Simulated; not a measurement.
# Se_F-Ge_Y in YF3 (Pnma), charge −1, part 2 of 2

Wanted: the geometry of Se_F-Ge_Y at charge −1 in YF3 (Pnma), and the states that it brings. We take a cell of 64 host atoms with 1 F and 1 Y taken out and 1 Se and 1 Ge put in.

Plane-wave PAW DFT, PBEsol; relaxation and single points of a defect supercell at fixed charge in a uniform background.

So far. Step 3 (Single point on the relaxed structure): Under PBEsol at the first k-point of a 2×2×2 shifted mesh, the highest filled state is spin up, spread over 5 of 64 atoms, and the lowest empty one, 0.60 eV above it, is spin down, spread over 5 of 64 atoms.

## 4. A faulty input

The same state is set up once more, with less care.

File qm1_M1.try0/input.yaml:

```yaml
crystal:
  lattice:
    - [6.33103601, 6.83936156, 0.0]
    - [-6.33103601, 6.83936156, 0.0]
    - [0.0, 0.0, 8.73806166]
  atoms:
    - { symbol: "Y", position: [0.17590037, 0.56939424, 0.45496866] }
    - { symbol: "Y", position: [0.69093368, 0.05725951, 0.46892662] }
    - { symbol: "Y", position: [0.05807298, 0.19426697, 0.21742371] }
    - { symbol: "Y", position: [0.55685836, 0.68877972, 0.21637022] }
    - { symbol: "Y", position: [0.44419766, 0.30185188, 0.26536035] }
    - { symbol: "Y", position: [0.9357651, 0.81180803, 0.27520665] }
    - { symbol: "Y", position: [0.30523892, 0.9353822, 0.02951752] }
    - { symbol: "Y", position: [0.80485898, 0.44093053, 0.02150006] }
    - { symbol: F, position: [0.29797399, 0.13196464, 0.18781406] }
    - { symbol: F, position: [0.79904649, 0.63578787, 0.18418682] }
    - { symbol: F, position: [0.45229546, 0.10737629, 0.43276048] }
    - { symbol: F, position: [0.93876425, 0.618709, 0.43164906] }
    - { symbol: F, position: [0.35557597, 0.70244639, 0.07111907] }
    - { symbol: F, position: [0.86398747, 0.19741349, 0.06157257] }
    - { symbol: F, position: [0.38186948, 0.55363334, 0.30745818] }
    - { symbol: F, position: [0.88460123, 0.05243123, 0.31034693] }
    - { symbol: F, position: [0.38493545, 0.86527053, 0.29347142] }
    - { symbol: F, position: [0.8891547, 0.36538978, 0.29352495] }
    - { symbol: F, position: [0.34991247, 0.39435915, 0.05723173] }
    - { symbol: F, position: [0.86331763, 0.88499415, 0.04240164] }
    - { symbol: F, position: [0.1377055, 0.11816826, 0.45670451] }
    - { symbol: F, position: [0.63474318, 0.61072729, 0.45318619] }
    - { symbol: F, position: [0.10722519, 0.63907542, 0.20104132] }
    - { symbol: F, position: [0.61510656, 0.12592313, 0.20284313] }
    - { symbol: F, position: [0.10925989, 0.95053607, 0.18514182] }
    - { symbol: F, position: [0.6130072, 0.44872816, 0.18530847] }
    - { symbol: F, position: [0.12805876, 0.80969546, 0.4321094] }
    - { symbol: F, position: [0.65633252, 0.29064893, 0.42149984] }
    - { symbol: F, position: [0.04481812, 0.38850482, 0.06163214] }
    - { symbol: F, position: [0.5494225, 0.88354461, 0.06133408] }
    - { symbol: F, position: [0.19638068, 0.36365518, 0.3082625] }
    - { symbol: F, position: [0.6973864, 0.8626572, 0.31026564] }
    - { symbol: "Y", position: [0.1897879, 0.55608188, 0.96144994] }
    - { symbol: "Y", position: [0.69250042, 0.05489119, 0.9697966] }
    - { symbol: "Y", position: [0.06197863, 0.19164852, 0.71779103] }
    - { symbol: "Y", position: [0.55434063, 0.6819131, 0.71640568] }
    - { symbol: Ge, position: [0.4411833, 0.27191824, 0.78652214] }
    - { symbol: "Y", position: [0.93904951, 0.81018749, 0.77622752] }
    - { symbol: "Y", position: [0.3097101, 0.94209374, 0.52714488] }
    - { symbol: "Y", position: [0.80930808, 0.44039829, 0.53066932] }
    - { symbol: F, position: [0.30576843, 0.12696929, 0.69679462] }
    - { symbol: F, position: [0.80493025, 0.64695303, 0.67856782] }
    - { symbol: F, position: [0.44830945, 0.10713421, 0.94599037] }
    - { symbol: F, position: [0.94524422, 0.61412978, 0.93241214] }
    - { symbol: F, position: [0.3541465, 0.71174872, 0.55527358] }
    - { symbol: F, position: [0.86476101, 0.1968075, 0.5659833] }
    - { symbol: F, position: [0.38074709, 0.57775717, 0.82592214] }
    - { symbol: F, position: [0.88532557, 0.05067914, 0.810644] }
    - { symbol: F, position: [0.38723776, 0.86566477, 0.79565048] }
    - { symbol: F, position: [0.89781627, 0.3574251, 0.79978806] }
    - { symbol: Se, position: [0.40745566, 0.40755263, 0.56137722] }
    - { symbol: F, position: [0.86381758, 0.89032278, 0.54173474] }
    - { symbol: F, position: [0.13510299, 0.11176197, 0.95382604] }
    - { symbol: F, position: [0.63279146, 0.62076939, 0.96059317] }
    - { symbol: F, position: [0.10715537, 0.64033981, 0.69484783] }
    - { symbol: F, position: [0.60623804, 0.13265162, 0.71116905] }
    - { symbol: F, position: [0.1138471, 0.94973493, 0.68607715] }
    - { symbol: F, position: [0.65513509, 0.45544026, 0.71932859] }
    - { symbol: F, position: [0.13292803, 0.80001486, 0.93486749] }
    - { symbol: F, position: [0.63535192, 0.2913499, 0.94658366] }
    - { symbol: F, position: [0.0466347, 0.39037625, 0.55705169] }
    - { symbol: F, position: [0.55173678, 0.8836433, 0.56089198] }
    - { symbol: F, position: [0.1898616, 0.36113423, 0.81435208] }
    - { symbol: F, position: [0.69736915, 0.86376227, 0.8101657] }
  host:
    repeats: [1, 1, 2]
    atoms:
      - { symbol: "Y", position: [0.19045052, 0.55954948, 0.93865484] }
      - { symbol: "Y", position: [0.69045052, 0.05954948, 0.93865484] }
      # ... 30 more atoms of the perfect host
total_charge: -1
basis:
  ecutwfc: 420
  xc_grid: 2
hamiltonian:
  xc: pbesol
kpoints:
  mp_grid: { grid: [1, 1, 1] }
magnetization:
  spin_polarized: true
  initial_magnetization: 1
  spin_locking: { lock_magnetization: hard }
scf:
  occupations: { method: fixed }
  max_iter: 3
output:
  forces: true
  eigenvalues: true
  charged_corrections:
    epsilon: [2.82, 2.74, 2.68]
    static_epsilon: [10.04, 9.91, 15.72]
    defect_position: [0.402248, 0.347752, 0.66232]
```

On the command line:

```bash
$ dft run input.yaml --threads 4 --pin off --max-ram 6594MiB --backend cpu --events-out ev --progress --plain --runs-dir out
```

The job ended after 14 s (4 threads of Arm Neoverse V2, shared host; peak memory 1.5 GiB).

The run stopped without converging, so none of its numbers is a property of the system.

The program's message: “Error: did not converge after 3 iterations: dr2 = 6.37e0 (threshold 1.00e-7), under the density mixer `msr1`, which `scf.mixing.algorithm: auto` chose by the deck's other keys (type `scf.mixing.algori …”

The fault put into the input: too few SCF iterations.

What was changed: scf.max_iter = 3.

From the caveats of place-levels on the PBEsol run of this state at a 2×2×2 shifted mesh, each cut to its opening words:

- charge −1 (1 μB): how wide its charge is, is not read beside other atoms or cores, and a band state would take no correction

## 5. Results

```yaml
charge: −1
total_moment: 1.00 μB, locked in the input
energy_gained_in_the_first_finished_relaxation_of_this_state_as_set_up: 3.56 eV, from the randomly displaced start
largest_displacement_from_the_ideal_sites: 0.50 Å
atoms_nearest_to_the_centre: Se 1.05, Ge 1.33, F 2.33, F 2.38, F 2.57, F 2.68, F 2.69 Å
correction_by_place_levels_image_charge_and_alignment_pbesol: 0.03 eV
highest_filled_state_at_the_first_k_point: spin up, spread over 5 of 64 atoms
lowest_empty_state_at_the_first_k_point: 0.60 eV above it, spin down, spread over 5 of 64 atoms
largest_moment_in_an_atom_s_sphere: 0.22 μB on Se51
largest_contact_hyperfine_coupling: -740 MHz (73Ge, Ge37)
```

At charge −1 the cell relaxes by 3.56 eV from its start (a figure that depends in part on that start) in its first finished relaxation; after the last one (PBEsol) atoms stand up to 0.50 Å from the ideal sites; at the first k-point the highest filled state is spread over 5 of 64 atoms and the lowest empty one lies 0.60 eV above it. place-levels (PBEsol) holds charge −1 at 1 μB, and puts (0/−1) at 4.21 eV above the valence top, with a gap of 7.89 eV. The energy fell by 3.557 eV from the randomly displaced start; against the sites as typed, Se51 ends farthest off, by 0.50 Å, once the mean shift is taken out. What this leaves open: the images are only 8.7 Å apart; PBEsol makes the gap too small and tends to spread out bound carriers.

[Logs are printed without paths, hosts, clocks, repeated set-up lines and the standing remarks that a program may print on its own settings, such as how far it seeks lower states.]

[Hosts, paths, dates, database ids (printed as entryN), source tags and the programs' standing remarks are cut or masked in the printed files.]

[A defect's name tells the site on which it was built; relaxed atoms can leave that site.]

[For some hosts the program warned that the k-mesh of the response run may be too coarse for force constants and the static dielectric constant; such warnings are not shown here.]
